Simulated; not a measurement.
# TlF: complex band structure, part 2 of 2

Aim: the decay constants that govern tunnelling through TlF.

PBE DFT, plane waves, PAW files (the session's first sound run).

So far, gap on the k-mesh (eV): step 2 (band edges) 2.65; step 3 (complex bands, plane (110), k-mesh 11×11×11) 2.29.

### 5. Decaying states in the gap, plane (111), k-mesh 8×8×8

The same for the (111) plane, at (0, 0), (-0.5, -0.5) and (0.5, 0), to see how the decay depends on direction.

File input.yaml:

```yaml
crystal:
  lattice:
    - [3.9232011616, 0.0, 0.0]
    - [1.9616005808, 3.3975918701, 0.0]
    - [0.0, 2.2650612467, 3.2032803347]
  atoms:
    - { symbol: Tl, position: [0.0, 0.0, 0.0] }
    - { symbol: F, position: [0.5, 0.0, 0.5] }
kpoints:
  mp_grid: { grid: [8, 8, 8] }
scf:
  occupations: { method: fixed }
hamiltonian:
  xc: pbe
output:
  eigenvalues: true
  transmission:
    leads: [[0, 0]]
    kpoints: [[0.0, 0.0], [-0.5, -0.5], [0.5, 0.0]]
    e_range: [-1.0, 3.0]
    de: 0.08
```

Started as:

```sh
$ dft run input.yaml --threads 2 --pin off --max-ram 4096MiB --backend cpu --events-out ev --progress --plain --runs-dir out
```

Wall time 26 s (2 threads of Arm Neoverse N1, shared host); peak memory 0.34 GiB; 23 s of CPU time.

This step gave:

- free energy: -12253.1082 eV
- Fermi energy: 5.706 eV
- gap on the k-mesh: 2.004 eV
- level to which the leads are filled: 1.002 eV from the Fermi level
- decay constant at the filling level, zone centre: 0.1509 Å⁻¹
- decay constant at the filling level, slowest listed point: 0.1509 Å⁻¹

K parallel (0, 0); values up to 1.5 1/Å, a degenerate pair printed once or twice; energies at which all values exceed this have no row. Im kz of the slowest decaying states against energy, zero at the highest filled level on the SCF mesh:

```
energy (eV)  decay 1 (Å⁻¹)  decay 2 (Å⁻¹)  decay 3 (Å⁻¹)  decay 4 (Å⁻¹)
      -1.00          0.865          0.927           1.44              -
      -0.84          0.883          0.938           1.45              -
      -0.60          0.903          0.953           1.45              -
      -0.36          0.917          0.969           1.46              -
      -0.20          0.924          0.979           1.47              -
      -0.04          0.929          0.989           1.47              -
       0.20         0.0975          0.934           1.00           1.49
       0.44          0.131          0.936           1.02              -
       0.60          0.143          0.936           1.03              -
       0.76          0.150          0.935           1.04              -
       1.00          0.151          0.931           1.05              -
       1.24          0.144          0.926           1.07              -
       1.40          0.134          0.922           1.08              -
       1.56          0.120          0.917           1.09              -
       1.80         0.0856          0.908           1.10              -
       2.04          0.899           1.12              -              -
       2.20          0.891           1.13              -              -
       2.36          0.883           1.14           1.50              -
       2.60          0.871           1.15           1.48              -
       2.84          0.857           1.17           1.46              -
       3.00          0.847           1.18           1.45              -
```

K parallel (0, 0). Table of Re kz of states that move upwards, channel 1 by energy, zero at the highest filled level on the SCF mesh:

```
energy (eV)  Re kz of states that move upwards, channel 1 (Å⁻¹)
      -1.00                                               0.661
      -0.84                                               0.701
      -0.60                                               0.761
      -0.44                                               0.801
      -0.20                                               0.869
      -0.04                                               0.934
       0.12                                                   -
       0.36                                                   -
       0.52                                                   -
       0.68                                                   -
       0.92                                                   -
       1.08                                                   -
       1.32                                                   -
       1.48                                                   -
       1.64                                                   -
       1.88                                                   -
       2.04                                              -0.943
       2.20                                              -0.891
       2.44                                              -0.841
       2.60                                              -0.814
       2.84                                              -0.778
       3.00                                              -0.756
```

K parallel (-0.5, -0.5); values up to 1.5 1/Å, a degenerate pair printed once or twice; energies at which all values exceed this have no row. Im kz of the slowest decaying states against energy, zero at the highest filled level on the SCF mesh:

```
energy (eV)  decay 1 (Å⁻¹)  decay 2 (Å⁻¹)  decay 3 (Å⁻¹)  decay 4 (Å⁻¹)
      -1.00          0.438          0.726           1.30              -
      -0.84          0.449          0.753           1.29              -
      -0.60          0.462          0.789           1.27              -
      -0.36          0.475          0.820           1.25              -
      -0.20          0.486          0.839           1.24              -
      -0.04          0.500          0.856           1.23              -
       0.20          0.193          0.532          0.879           1.20
       0.44          0.255          0.580          0.899           1.18
       0.60          0.272          0.621          0.912           1.16
       0.76          0.277          0.666          0.923           1.14
       1.00          0.269          0.741          0.939           1.10
       1.24          0.248          0.821          0.953           1.06
       1.40          0.228          0.875          0.961           1.04
       1.56          0.200          0.928          0.969           1.01
       1.80          0.140          0.966          0.980           1.00
       2.04          0.926          0.989           1.07           1.44
       2.20          0.901          0.995           1.11           1.43
       2.36          0.876           1.00           1.14           1.41
       2.60          0.840           1.01           1.18           1.39
       2.84          0.736          0.870           1.01           1.22
       3.00          0.648          0.907           1.02           1.24
```

K parallel (-0.5, -0.5). The Re kz of states that move upwards, channel 1 by energy, zero at the highest filled level on the SCF mesh:

```
energy (eV)  Re kz of states that move upwards, channel 1 (Å⁻¹)
      -1.00                                              -0.203
      -0.92                                              -0.179
      -0.76                                              -0.127
      -0.68                                             -0.0992
      -0.60                                             -0.0703
      -0.44                                            -0.00695
      -0.36                                              0.0283
      -0.28                                              0.0669
      -0.12                                               0.162
      -0.04                                               0.234
       0.12                                                   -
       0.20                                                   -
       0.28                                                   -
       0.44                                                   -
       0.52                                                   -
       0.60                                                   -
       0.76                                                   -
       0.84                                                   -
       0.92                                                   -
       1.08                                                   -
       1.16                                                   -
       1.24                                                   -
       1.40                                                   -
       1.48                                                   -
       1.56                                                   -
       1.72                                                   -
       1.80                                                   -
       1.88                                                   -
       2.04                                               0.388
       2.12                                               0.437
       2.28                                               0.500
       2.36                                               0.525
       2.44                                               0.548
       2.60                                               0.590
       2.68                                               0.609
       2.76                                               0.628
       2.92                                               0.664
       3.00                                               0.682
```

K parallel (0.5, 0); values up to 1.5 1/Å, a degenerate pair printed once or twice; energies at which all values exceed this have no row. Im kz of the slowest decaying states against energy, zero at the highest filled level on the SCF mesh:

```
energy (eV)  decay 1 (Å⁻¹)  decay 2 (Å⁻¹)  decay 3 (Å⁻¹)  decay 4 (Å⁻¹)
      -1.00          0.438          0.726           1.30              -
      -0.84          0.449          0.753           1.29              -
      -0.68          0.458          0.778           1.28              -
      -0.52          0.466          0.800           1.27              -
      -0.36          0.475          0.820           1.25              -
      -0.20          0.486          0.839           1.24              -
      -0.04          0.500          0.856           1.23              -
       0.12          0.154          0.519          0.872           1.21
       0.28          0.220          0.546          0.886           1.20
       0.44          0.255          0.580          0.899           1.18
       0.60          0.272          0.621          0.912           1.16
       0.76          0.277          0.666          0.923           1.14
       0.92          0.273          0.715          0.934           1.11
       1.08          0.264          0.767          0.944           1.09
       1.24          0.248          0.821          0.953           1.06
       1.40          0.228          0.875          0.961           1.04
       1.56          0.200          0.928          0.969           1.01
       1.72          0.164          0.977          0.978          0.980
       1.88          0.111          0.953          0.983           1.02
       2.04          0.926          0.989           1.07           1.44
       2.20          0.901          0.995           1.11           1.43
       2.36          0.876           1.00           1.14           1.41
       2.52          0.852           1.01           1.17           1.40
       2.68          0.827           1.01           1.20           1.39
       2.84          0.736          0.870           1.01           1.22
       3.00          0.648          0.907           1.02           1.24
```

K parallel (0.5, 0). The Re kz of states that move upwards, channel 1 by energy, zero at the highest filled level on the SCF mesh:

```
energy (eV)  Re kz of states that move upwards, channel 1 (Å⁻¹)
      -1.00                                              -0.203
      -0.92                                              -0.179
      -0.76                                              -0.127
      -0.68                                             -0.0992
      -0.60                                             -0.0703
      -0.44                                            -0.00695
      -0.36                                              0.0283
      -0.28                                              0.0669
      -0.12                                               0.162
      -0.04                                               0.234
       0.12                                                   -
       0.20                                                   -
       0.28                                                   -
       0.44                                                   -
       0.52                                                   -
       0.60                                                   -
       0.76                                                   -
       0.84                                                   -
       0.92                                                   -
       1.08                                                   -
       1.16                                                   -
       1.24                                                   -
       1.40                                                   -
       1.48                                                   -
       1.56                                                   -
       1.72                                                   -
       1.80                                                   -
       1.88                                                   -
       2.04                                               0.388
       2.12                                               0.437
       2.28                                               0.500
       2.36                                               0.525
       2.44                                               0.548
       2.60                                               0.590
       2.68                                               0.609
       2.76                                               0.628
       2.92                                               0.664
       3.00                                               0.682
```

At the listed wavevectors the last open channel is at -0.04 eV and the next at +2.04 eV on the grid. At +1.00 eV, the grid energy nearest the filling level (the middle of the gap on the SCF mesh), the slowest state at the listed wavevectors decays with κ = 0.151 Å⁻¹, its amplitude falling by e over 6.6 Å; the first such run, plane (110), gave 0.171 Å⁻¹.

### 6. Decaying states in the gap, plane (001), k-mesh 8×8×8

The same for the (001) plane, at (0, 0), (-0.5, 0) and (0.5, 0) (two of them one point), to see how the decay depends on direction.

input.yaml, the sections that differ from step 5:

```yaml
crystal:
  lattice:
    - [3.9232011616, 0.0, 0.0]
    - [0.0, 3.9232011616, 0.0]
    - [1.9616005808, 1.9616005808, 2.7741221453]
  atoms:
    - { symbol: Tl, position: [0.0, 0.0, 0.0] }
    - { symbol: F, position: [0.5, 0.5, 0.0] }
output:
  eigenvalues: true
  transmission:
    leads: [[0, 0]]
    kpoints: [[0.0, 0.0], [-0.5, 0.0], [0.5, 0.0]]
    e_range: [-1.0, 3.0]
    de: 0.08
# kpoints, scf, hamiltonian: as in step 5
```

Elapsed: 19 s, on 2 threads; peak memory 0.36 GiB.

At the listed wavevectors the last open channel is at -0.04 eV and the next at +2.04 eV on the grid. At +1.00 eV, the grid energy nearest the filling level (the middle of the gap on the SCF mesh), the slowest state at the listed wavevectors decays with κ = 0.205 Å⁻¹, its amplitude falling by e over 4.9 Å; the first such run, plane (110), gave 0.171 Å⁻¹.

### 7. The same cell, other settings

This step: PBE DFT, plane waves, PAW files; complex bands by layer matching along the plane's normal; changed: output.transmission.e_range = [1, -1], scf.max_iter = 100.

This run repeats an earlier one, its twin (the complex run, plane (110)), with two settings changed (output.transmission.e_range, scf.max_iter; files written aside). The setting was drawn as a possible misstep, on purpose. Where the input is shown as a difference, that is against the step before, not the twin.

File input.yaml:

```yaml
crystal:
  lattice:
    - [3.9232011616, 0.0, 0.0]
    - [0.0, 5.5482442906, 0.0]
    - [1.9616005808, 2.7741221453, 1.9616005808]
  atoms:
    - { symbol: Tl, position: [0.0, 0.0, 0.0] }
    - { symbol: F, position: [0.0, 0.5, 0.0] }
kpoints:
  mp_grid: { grid: [11, 11, 11] }
scf:
  occupations: { method: fixed }
  max_iter: 100
hamiltonian:
  xc: pbe
output:
  eigenvalues: true
  transmission:
    leads: [[0, 0]]
    kpoints: [[0.0, 0.0], [0.0, -0.5], [-0.5, -0.5]]
    e_range: [1, -1]
    de: 0.07
```

Elapsed: 0.09 s, on 2 threads; peak memory 0.07 GiB.

The program refused the input before any cycle.

The program's message: “Error: invalid value for `output.transmission.e_range`: [1, -1] eV must be finite with min < max”

The change that led to it: output.transmission.e_range = [1, -1].

### 8. A repeat with changed settings

This step: PBE DFT, plane waves, PAW files; complex bands by layer matching along the plane's normal; changed: output.transmission.temperature = 0.5, scf.max_iter = 80.

This run repeats an earlier one, its twin (the complex run, plane (110)), with two settings changed (scf.max_iter, output.transmission.temperature; files written aside). The setting was drawn as a possible misstep, on purpose. Where the input is shown as a difference, that is against the step before, not the twin.

Edit input.yaml of step 7 so:

```diff
@@ -12,3 +12,3 @@
   occupations: { method: fixed }
-  max_iter: 100
+  max_iter: 80
 hamiltonian:
@@ -20,3 +20,4 @@
     kpoints: [[0.0, 0.0], [0.0, -0.5], [-0.5, -0.5]]
-    e_range: [1, -1]
+    e_range: [-1.0, 3.0]
     de: 0.07
+    temperature: 0.5
```

Run time: 0.11 s. Hardware: 2 threads; peak memory 0.07 GiB.

The program refused the input before any cycle.

The program's message: “Error: invalid value for `output.transmission.temperature`: must be finite and ≥ 1.2; got 0.5 K”

The change that led to it: output.transmission.temperature = 0.5.

### 9. Summary of results

```
band gap                                         : 2.00 eV
least decay constant at mid-gap, normal to (110) : 0.171 Å⁻¹
least decay constant at mid-gap, normal to (111) : 0.151 Å⁻¹
least decay constant at mid-gap, normal to (001) : 0.205 Å⁻¹
least decay constant on a mesh, normal to (110)  : 0.174 Å⁻¹
```

**Reading.** With PBE, the slowest decay at the wavevectors tried is κ = 0.151 Å⁻¹, normal to (111). Through such a film the transmission near mid-gap falls as exp(−2κd), a factor of ten every 7.6 Å. The decay depends on direction: 1.4 times faster normal to (001). A free electron under a barrier of half the gap would need a mass of 0.087 mₑ to decay at this rate. A semilocal functional narrows gaps, while spin-orbit coupling, left out here, narrows them in compounds of heavy elements, so the error in κ can go either way.

[Logs are printed without paths, hosts, clocks, repeated set-up lines and the standing remarks that a program may print on its own settings, such as how far it seeks lower states.]

[Hosts, paths, dates, database ids (printed as entryN), source tags and the programs' standing remarks are cut or masked in the printed files.]
